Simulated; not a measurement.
# Charge state −1 of Zn_i (6-fold void) in ZnO (P6_3mc)

Wanted: the geometry of Zn_i (6-fold void) at charge −1 in ZnO (P6_3mc), and the states that it brings. We take a cell of 72 host atoms with 1 Zn put in.

Method: plane-wave PAW DFT, r2SCAN and PBEsol; relaxation and single points of a defect supercell at fixed charge in a uniform background.

This is a report of a sequence of runs, with most program output left out.

**1. The structure**

The cell holds 73 atoms: 37 Zn and 36 O. Its edges and angles: a = 9.705 Å, b = 9.705 Å, c = 10.424 Å, α = 90.0°, β = 90.0°, γ = 120.0°. It derives from ZnO (space group P6_3mc). Nearest the centre at fractional (0.719, 0.772, 0.345): Zn73 at 0.00 Å, Zn70 at 1.89 Å, O68 at 1.89 Å, O67 at 1.90 Å, O43 at 1.90 Å, Zn65 at 1.90 Å, Zn41 at 1.90 Å, Zn62 at 2.92 Å. The cell carries charge −1.

Coordinates:

Known beforehand: the electronic dielectric constant, (5.30, 5.30, 5.34), and the static one, (10.07, 10.07, 10.93), from a response run on this crystal (DFPT, PBEsol) at that run's own cell.

The cell's shortest repeat is 9.7 Å.

Spin is on, and the cell's moment is fixed at 1 μB.

**2. Geometry, r2SCAN**

Random displacements of about 0.05 Å break the site symmetry at the start, so that the relaxation can reach a distorted minimum if there is one. Forces are taken at one point at (¼, ¼, ¼). The cell holds 1 electron more than the neutral one, with a uniform background that keeps it neutral on the whole. The electron count is odd, so at least one spin is unpaired; this run locks the moment at 1 μB.

Contents of qm1_M1.relax/input.yaml:

```yaml
crystal:
  lattice:
    - [3.23489549, 0.0, 0.0]
    - [-1.61744775, 2.80150168, 0.0]
    - [0.0, 0.0, 5.2122085]
  atoms:
    - { symbol: Zn, position: [0.66666667, 0.33333333, 0.50041752] }
    - { symbol: Zn, position: [0.33333333, 0.66666667, 0.00041752] }
    - { symbol: O, position: [0.66666667, 0.33333333, 0.87989248] }
    - { symbol: O, position: [0.33333333, 0.66666667, 0.37989248] }
  supercell: [3, 3, 2]
  defects:
    - { interstitial: { symbol: Zn, position: [0.719085, 0.771503, 0.345078] } }
total_charge: -1
basis:
  ecutwfc: 500
  xc_grid: 2
hamiltonian:
  xc: r2scan
  pseudopotentials: { kind: paw, paw: { folder: soft_1 } }
kpoints:
  mp_grid: { grid: [1, 1, 1], shift: [0.25, 0.25, 0.25] }
magnetization:
  spin_polarized: true
  initial_magnetization: 1
  spin_locking: { lock_magnetization: hard }
scf:
  occupations: { method: fixed }
  max_iter: 80
output:
  forces: true
  charged_corrections: { epsilon: [5.3, 5.3, 5.34], static_epsilon: [10.07, 10.07, 10.93] }
relax:
  f_tol: 0.02
  max_steps: 80
  random_displacement: { amplitude: 0.05, seed: 875 }
checkpoint:
  write: "../qm1_M1.relax.run"
  compress: false
  write_wavefunctions: true
  write_every: 100000
```

Run with:

```console
$ dft run input.yaml --threads 4 --pin off --max-ram 15073MiB --backend cpu --events-out ev --progress --plain --runs-dir out
```

Run time: 15 min. Hardware: 4 threads of Arm Neoverse V2, shared host; peak memory 5.1 GiB.

Relaxation path:

```
step  energy less that of the first step (eV)  largest force component (eV/Å)
   1                                   0.0000                          8.1612
   2                                  -3.9086                          3.2945
   3                                  -5.4434                          1.3438
   4                                  -5.8170                          0.5356
   5                                  -5.9789                          0.2352
   6                                  -6.0936                          0.1645
   7                                  -6.1455                          0.2849
   8                                  -6.2551                          0.1810
   9                                  -6.2165                          0.6853
  10                                  -6.2728                          0.1314
  11                                  -6.2775                          0.0792
  12                                  -6.2763                          0.0955
  13                                  -6.2787                          0.0099
```

Relaxation steps 9, 12 were tried and not accepted.

The atoms that moved most (Å, from the sites as typed, ahead of the random displacement, the mean shift of all atoms taken out):

```
atom      dx      dy      dz  length
 O43   0.086  -0.045   0.859   0.864
Zn73  -0.431  -0.623   0.349   0.834
Zn41   0.045  -0.013  -0.541   0.543
Zn70   0.127   0.231   0.314   0.410
Zn38  -0.131  -0.213   0.316   0.403
 O68   0.093   0.132  -0.297   0.338
 O36  -0.056  -0.130  -0.288   0.321
 O72   0.090   0.080   0.257   0.284
```

The largest force component ends at 0.0099 eV/Å, within the tolerance of 0.02 eV/Å. The energy fell by 6.28 eV, counted from the randomly displaced start.

Neighbours of Zn73 at the end:

```
atom  distance (Å)
 O43         1.963
 O35         2.219
 O67         2.223
Zn41         2.296
Zn70         2.490
Zn38         2.494
Zn33         2.569
Zn65         2.570
```

**3. Single point on the relaxed structure**

The relaxed structure is kept and the sampling changed to a 2×2×2 shifted mesh. This run also reports how far each state near the gap is spread, and the spin density at the nuclei.

The sampling is now a 2×2×2 shifted mesh.

Contents of qm1_M1.point/input.yaml:

```yaml
crystal:
  checkpoint: "../qm1_M1.relax.run"
  host: checkpoint
total_charge: -1
basis:
  ecutwfc: 500
  xc_grid: 2
hamiltonian:
  xc: r2scan
  pseudopotentials: { kind: paw, paw: { folder: soft_1 } }
kpoints:
  mp_grid: { grid: [2, 2, 2], shift: [0.5, 0.5, 0.5] }
magnetization:
  spin_polarized: true
  initial_magnetization: 1
  spin_locking: { lock_magnetization: hard }
scf:
  occupations: { method: fermi_dirac, width: 0.01 }
  max_iter: 80
output:
  forces: true
  eigenvalues: true
  charged_corrections:
    epsilon: [5.3, 5.3, 5.34]
    static_epsilon: [10.07, 10.07, 10.93]
    defect_position: [0.719085, 0.771503, 0.345078]
  eigenstates: { localisation: true }
  populations: true
  efg: {}
  band_densities: [{ bands: [v1, v1] }, { bands: [c1, c1] }]
  write_density: true
  write_potential: true
  volumetric_format: npy
checkpoint:
  read: "../qm1_M1.relax.run"
  write: "../qm1_M1.point.run"
  compress: false
  write_wavefunctions: false
  write_every: 100000
```

The job ended after 8.9 min (4 threads; peak memory 8.4 GiB; 35 min of CPU time).

Under r2SCAN at a 2×2×2 shifted mesh the largest force component on this structure is 0.15 eV/Å, so it isn't at rest in these settings.

From eigenstates.tsv, first k-point; energies on the run's zero. The participation number counts the atoms that a state is spread over, of 73; bands count from 0.

```
spin  band  energy (eV)  occupation  participation  largest share on  share
down   324        6.752        1.00           52.1               O48   0.05
down   325        6.776        1.00           52.9               O52   0.04
down   326        6.804        1.00           49.3               O47   0.04
down   327        6.896        1.00           57.2               O15   0.04
down   328        7.000        1.00           51.4               O63   0.03
down   329        8.880        1.00           12.8              Zn73   0.20
down   330        9.952        0.00           64.5              Zn73   0.04
down   331       10.548        0.00           57.5              Zn41   0.03
down   332       10.783        0.00           59.4              Zn38   0.05
down   333       11.162        0.00           56.6              Zn70   0.04
down   334       11.473        0.00           57.0              Zn41   0.03
  up   325        6.761        1.00           52.4               O52   0.04
  up   326        6.787        1.00           49.3               O47   0.04
  up   327        6.880        1.00           56.9               O15   0.04
  up   328        6.986        1.00           51.1               O63   0.03
  up   329        8.696        1.00           11.6              Zn73   0.21
  up   330        9.887        1.00           66.1              Zn73   0.03
  up   331       10.506        0.00           57.3              Zn41   0.03
  up   332       10.744        0.00           59.1              Zn38   0.05
  up   333       11.103        0.00           56.9              Zn70   0.04
  up   334       11.431        0.00           56.5              Zn41   0.03
  up   335       11.639        0.00           50.5              Zn73   0.05
```

Löwdin populations of the atoms near the centre, and their excess over far atoms of the same element, which can also hold differences between inequivalent host sites (the log counts sites from 0):

```
atom  distance from the centre (Å)  electrons  excess
Zn73                          0.84     11.174   0.636
 O67                          1.89      7.322  -0.005
Zn65                          1.92     10.589   0.051
Zn41                          2.19     10.778   0.240
 O68                          2.21      7.322  -0.005
Zn70                          2.29     10.578   0.041
 O43                          2.40      7.334   0.007
 O35                          2.89      7.322  -0.005
```

The atoms' spheres hold 0.46 of the 1 μB, none over 0.04 μB.

Isotropic hyperfine couplings from the contact spin densities (Fermi contact term with core polarisation, no dipolar part), the largest:

```
atom  isotope  distance from the centre (Å)  contact spin density (e/Å³)  A (MHz)
Zn73     67Zn                          0.84                         4.37    181.6
  O8      17O                          5.43                        0.604    -54.2
 O56      17O                          5.47                        0.528    -47.4
 O16      17O                          6.27                        0.527    -47.3
  O3      17O                          4.44                        0.520    -46.7
  O7      17O                          6.04                        0.504    -45.3
 O51      17O                          3.03                        0.487    -43.7
 O11      17O                          4.36                        0.477    -42.9
 Zn5     67Zn                          6.04                         1.00     41.6
Zn41     67Zn                          2.19                        0.987     41.0
```

Spin density in the ac plane at fractional y = 0.772, through the centre, with atoms of Zn and O within 0.45 Å of it.

Ten even steps from '0' (-0.002 e/Å³) to '9' (0.063 e/Å³), each cell a mean:
```
000001000000000000000000000
000002200000002200000001210
000000000000001100000000100
000000000000000000000000000
000000000000000000000000000
000000000000000000000000000
000000000000000000000000000
000000000000000000000000000
000000000000000000000000000
000000000000001200000000000
000000000000015920000000000
000000000000004940000000100
000001200000001420000002520
000001200000000000000003310
000000000000000111110001000
000000000000001233221000000
000000000000012345431000000
000000000000011123311000100
000000000000001411100000100
000000000000001200000000000
000000000000000000000000000
000000000000000000000000000
000000000000000000000000000
000000000000000000000000000
```
Columns run along a (9.7 Å), rows up along c (10.4 Å). Atoms in or near the plane, at fractional coordinates: Zn at (0.23, 0.25), O at (0.23, 0.44), Zn at (0.22, 0.75), O at (0.22, 0.94), Zn at (0.56, 0.20), O at (0.56, 0.52), Zn at (0.56, 0.74), O at (0.56, 0.94), Zn at (0.89, 0.24), O at (0.88, 0.44), Zn at (0.90, 0.75), O at (0.89, 0.94).

Valence density in the ac plane at fractional y = 0.772, through the centre, with atoms of Zn and O within 0.45 Å of it. It is the smooth field of the valence electrons, not physical close to the nuclei.

Ten steps, logarithmic in the rise over the least value, from '0' (0 e/Å³) to '9' (29 e/Å³), each cell a mean:
```
111135642111135642111135652
100146652100146652100136653
000124431000124531000024432
000012210000012210000012221
000125531000013421000024541
100149962100148952100138973
111137852111148952111126862
111112321111124421000012321
000000000000001110000000000
000000000000012321000000000
000000000000135652100000000
111112321111136653100123321
111135642110124442111146642
000136652100001112221246642
000024431000000013331124421
000012211000000012321111110
000024531000001111111124421
000138972100013431100148951
111137862111137962100148852
111112321111137962111123321
000000000011113421000000000
000000000000000100000000000
000000000000000000000000000
111112321111112211000012321
```
Columns run along a (9.7 Å), rows up along c (10.4 Å). Atoms in or near the plane, at fractional coordinates: Zn at (0.23, 0.25), O at (0.23, 0.44), Zn at (0.22, 0.75), O at (0.22, 0.94), Zn at (0.56, 0.20), O at (0.56, 0.52), Zn at (0.56, 0.74), O at (0.56, 0.94), Zn at (0.89, 0.24), O at (0.88, 0.44), Zn at (0.90, 0.75), O at (0.89, 0.94).

Electrostatic potential energy in the ac plane at fractional y = 0.772, through the centre, with atoms of Zn and O within 0.45 Å of it. With pseudopotentials it is smooth inside the atoms' cores, unlike the true potential.

Ten even steps from '_' (-51 eV) to '@' (12 eV), each cell a mean:
```
@@@@@@@@##----**@@@@%%@@@@##==--**@@@@@@@@@@%%==--==%%
@@@@@@@@**::::++@@@@@@@@@@**--::==@@@@@@@@@@##--::==%%
@@@@@@@@%%**++%%@@@@@@@@@@%%**++##@@@@@@@@@@@@**++##@@
@@@@@@@@@@%%%%%%@@@@@@@@@@@@@@%%@@@@@@@@@@@@@@%%##%%@@
@@@@@@%%**::::++%%@@@@@@@@##====**%%@@@@@@@@##--::--##
@@@@@@##--____..**@@@@@@%%--____..**@@@@@@@@==______++
@@@@@@%%==____--##@@@@@@%%--____..**@@@@@@@@++..__..**
@@@@@@@@%%++++##@@@@@@@@@@##==--++%%@@@@@@@@%%**++**%%
@@@@@@@@@@@@@@@@@@@@@@@@@@@@@@%%@@@@@@@@@@@@@@@@@@@@@@
@@@@@@@@@@@@@@@@@@@@@@@@@@@@@@%%@@@@@@@@@@@@@@@@@@@@@@
@@@@@@@@@@@@@@@@@@@@@@@@@@%%==--==%%@@@@@@@@@@@@@@@@@@
@@%%%%@@@@%%%%@@@@@@%%%%@@##--::--%%@@@@@@@@@@####@@@@
@@%%@@@@%%==--++%%@@@@@@@@@@##++##%%%%@@@@@@**----++@@
@@@@@@@@##--::==%%@@@@@@@@@@@@@@%%##**##%%@@++::::++@@
@@@@@@@@@@**++##@@@@@@@@@@@@@@@@%%==--==%%@@%%****%%@@
@@@@@@@@@@%%%%%%@@@@@@@@@@@@@@@@%%**++**%%@@@@%%%%@@@@
@@@@@@@@**--::==%%@@@@@@@@@@@@%%%%%%%%%%@@@@**====**%%
@@@@@@%%==____..**@@@@@@@@##==--++%%@@@@@@%%--____::##
@@@@@@%%==____::**@@@@@@%%==____..**@@@@@@%%--____::##
@@@@@@@@%%++++**%%@@@@@@%%==____..**@@@@@@@@##====**@@
@@@@@@@@@@@@@@@@@@@@@@@@@@##==--++%%@@@@@@@@@@@@@@@@@@
@@@@@@@@@@@@@@@@@@@@@@@@@@@@%%%%@@@@@@@@@@@@@@@@@@@@@@
@@@@@@@@@@@@@@@@@@@@@@@@@@@@@@@@@@@@@@@@@@@@@@@@@@@@@@
@@%%%%@@@@%%%%@@@@@@%%@@@@@@@@%%@@@@@@@@@@@@@@@@%%@@@@
```
Columns run along a (9.7 Å; values clipped at the 3rd and 97th percentile), rows up along c (10.4 Å). Atoms in or near the plane, at fractional coordinates: Zn at (0.23, 0.25), O at (0.23, 0.44), Zn at (0.22, 0.75), O at (0.22, 0.94), Zn at (0.56, 0.20), O at (0.56, 0.52), Zn at (0.56, 0.74), O at (0.56, 0.94), Zn at (0.89, 0.24), O at (0.88, 0.44), Zn at (0.90, 0.75), O at (0.89, 0.94).

**4. Single point on the relaxed structure, PBEsol**

PBEsol on the same structure is run to see how far the result rests on the functional, though not on the errors that semilocal functionals share; the sampling changes too, to one point at (¼, ¼, ¼), so differences hold both changes.

The sampling is now one point at (¼, ¼, ¼).

Contents of qm1_M1.pbesol/input.yaml:

```yaml
crystal:
  checkpoint: "../qm1_M1.relax.run"
  host: checkpoint
total_charge: -1
basis:
  ecutwfc: 420
  xc_grid: 2
hamiltonian:
  xc: pbesol
  pseudopotentials: { kind: paw, paw: { folder: soft_1 }, xc_functional: pbe }
kpoints:
  mp_grid: { grid: [1, 1, 1], shift: [0.25, 0.25, 0.25] }
magnetization:
  spin_polarized: true
  initial_magnetization: 1
  spin_locking: { lock_magnetization: hard }
scf:
  occupations: { method: fermi_dirac, width: 0.01 }
  max_iter: 80
output:
  forces: true
  eigenvalues: true
  charged_corrections:
    epsilon: [5.3, 5.3, 5.34]
    static_epsilon: [10.07, 10.07, 10.93]
    defect_position: [0.719085, 0.771503, 0.345078]
checkpoint:
  write: "../qm1_M1.pbesol.run"
  compress: false
  write_wavefunctions: false
  write_every: 100000
```

Wall time 70 s (4 threads); peak memory 3.4 GiB; 4.6 min of CPU time.

Under PBEsol at one point at (¼, ¼, ¼) the largest force component on this structure is 0.13 eV/Å, so it isn't at rest in these settings. Filled and empty levels lie 0.05 eV apart, against 0.07 eV under r2SCAN at the same k-points.

The atoms' spheres hold 0.45 of the 1 μB, none over 0.03 μB.

From the caveats of place-levels on the r2SCAN run of this state at a 2×2×2 shifted mesh, each cut to its opening words:

- charge −1 (1 μB): it parts from the run at its places by a charge that spreads by about 4.1 Å along one vector (1.5 Å or more is wide), by its potential at epsilon [5.3, 5.3, [...]
- charge −1 (1 μB): a band-filling correction moves a carrier to the host's band edge, which changes its energy by -1.534 eV
- charge −1 (1 μB): its moments are held at its close (magnetization.spin_locking), by a field of 0.103 eV a Bohr magneton, and its energy and levels are of the state that this [...]
- charge −1 (1 μB): flagged: stability check not made

**5. What came out**

| Item | Value |
| --- | --- |
| charge | −1 |
| total moment | 1.00 μB, locked in the input |
| energy gained in the first finished relaxation of this state as set up | 6.28 eV, from the start as set up |
| largest displacement from the places given at the start (r2SCAN) | 0.86 Å |
| neighbours of Zn73 (r2SCAN) | O 1.96, O 2.22, O 2.22, Zn 2.30, Zn 2.49, Zn 2.49 Å |
| states at the filling edge | highest filled above lowest empty |

What this shows: At charge −1 the cell relaxes by 6.28 eV from its start (a figure that depends in part on that start) in its first finished relaxation; after the last one (r2SCAN) atoms stand up to 0.86 Å from the places given at the start. place-levels (r2SCAN) holds charge −1 at 1 μB, and puts (0/−1) at 2.20 eV (with band filling) above the valence top, with a gap of 1.23 eV. The energy fell by 6.279 eV from the randomly displaced start; against the sites as typed, O43 ends farthest off, by 0.86 Å, once the mean shift is taken out. Zn73 ends 0.84 Å from where it was put, so the defect's name tells the start alone. Under r2SCAN at a 2×2×2 shifted mesh the largest force component on this structure is 0.15 eV/Å, so it isn't at rest in these settings. Against a neutral run at the same places, place-levels reads the difference in charge as wide (4.06 Å where it is widest against the cell, wide from 1.46 Å); the carrier so read can be that of either run. Under r2SCAN at a 2×2×2 shifted mesh, the highest filled level lies above the lowest empty one, over k-points or spin channels, under a smearing of 0.01 eV. Under r2SCAN at a 2×2×2 shifted mesh, the place-levels run that reads this state adds a band-filling term of -1.53 eV, which it does where it finds carriers beyond a band edge of the host. Under r2SCAN the spin or a carrier reads as spread out; as far as it is, those hyperfine couplings shrink as the cell grows and aren't those of a centre alone. What this leaves open: r2SCAN makes the gap too small and tends to spread out bound carriers; force components of up to 0.15 eV/Å remain in a run at the final settings.

[Logs are printed without paths, hosts, clocks, repeated set-up lines and the standing remarks that a program may print on its own settings, such as how far it seeks lower states.]

[Hosts, paths, dates, database ids (printed as entryN), source tags and the programs' standing remarks are cut or masked in the printed files.]

[A defect's name tells the site on which it was built; relaxed atoms can leave that site.]

[For some hosts the program warned that the k-mesh of the response run may be too coarse for force constants and the static dielectric constant; such warnings are not shown here.]
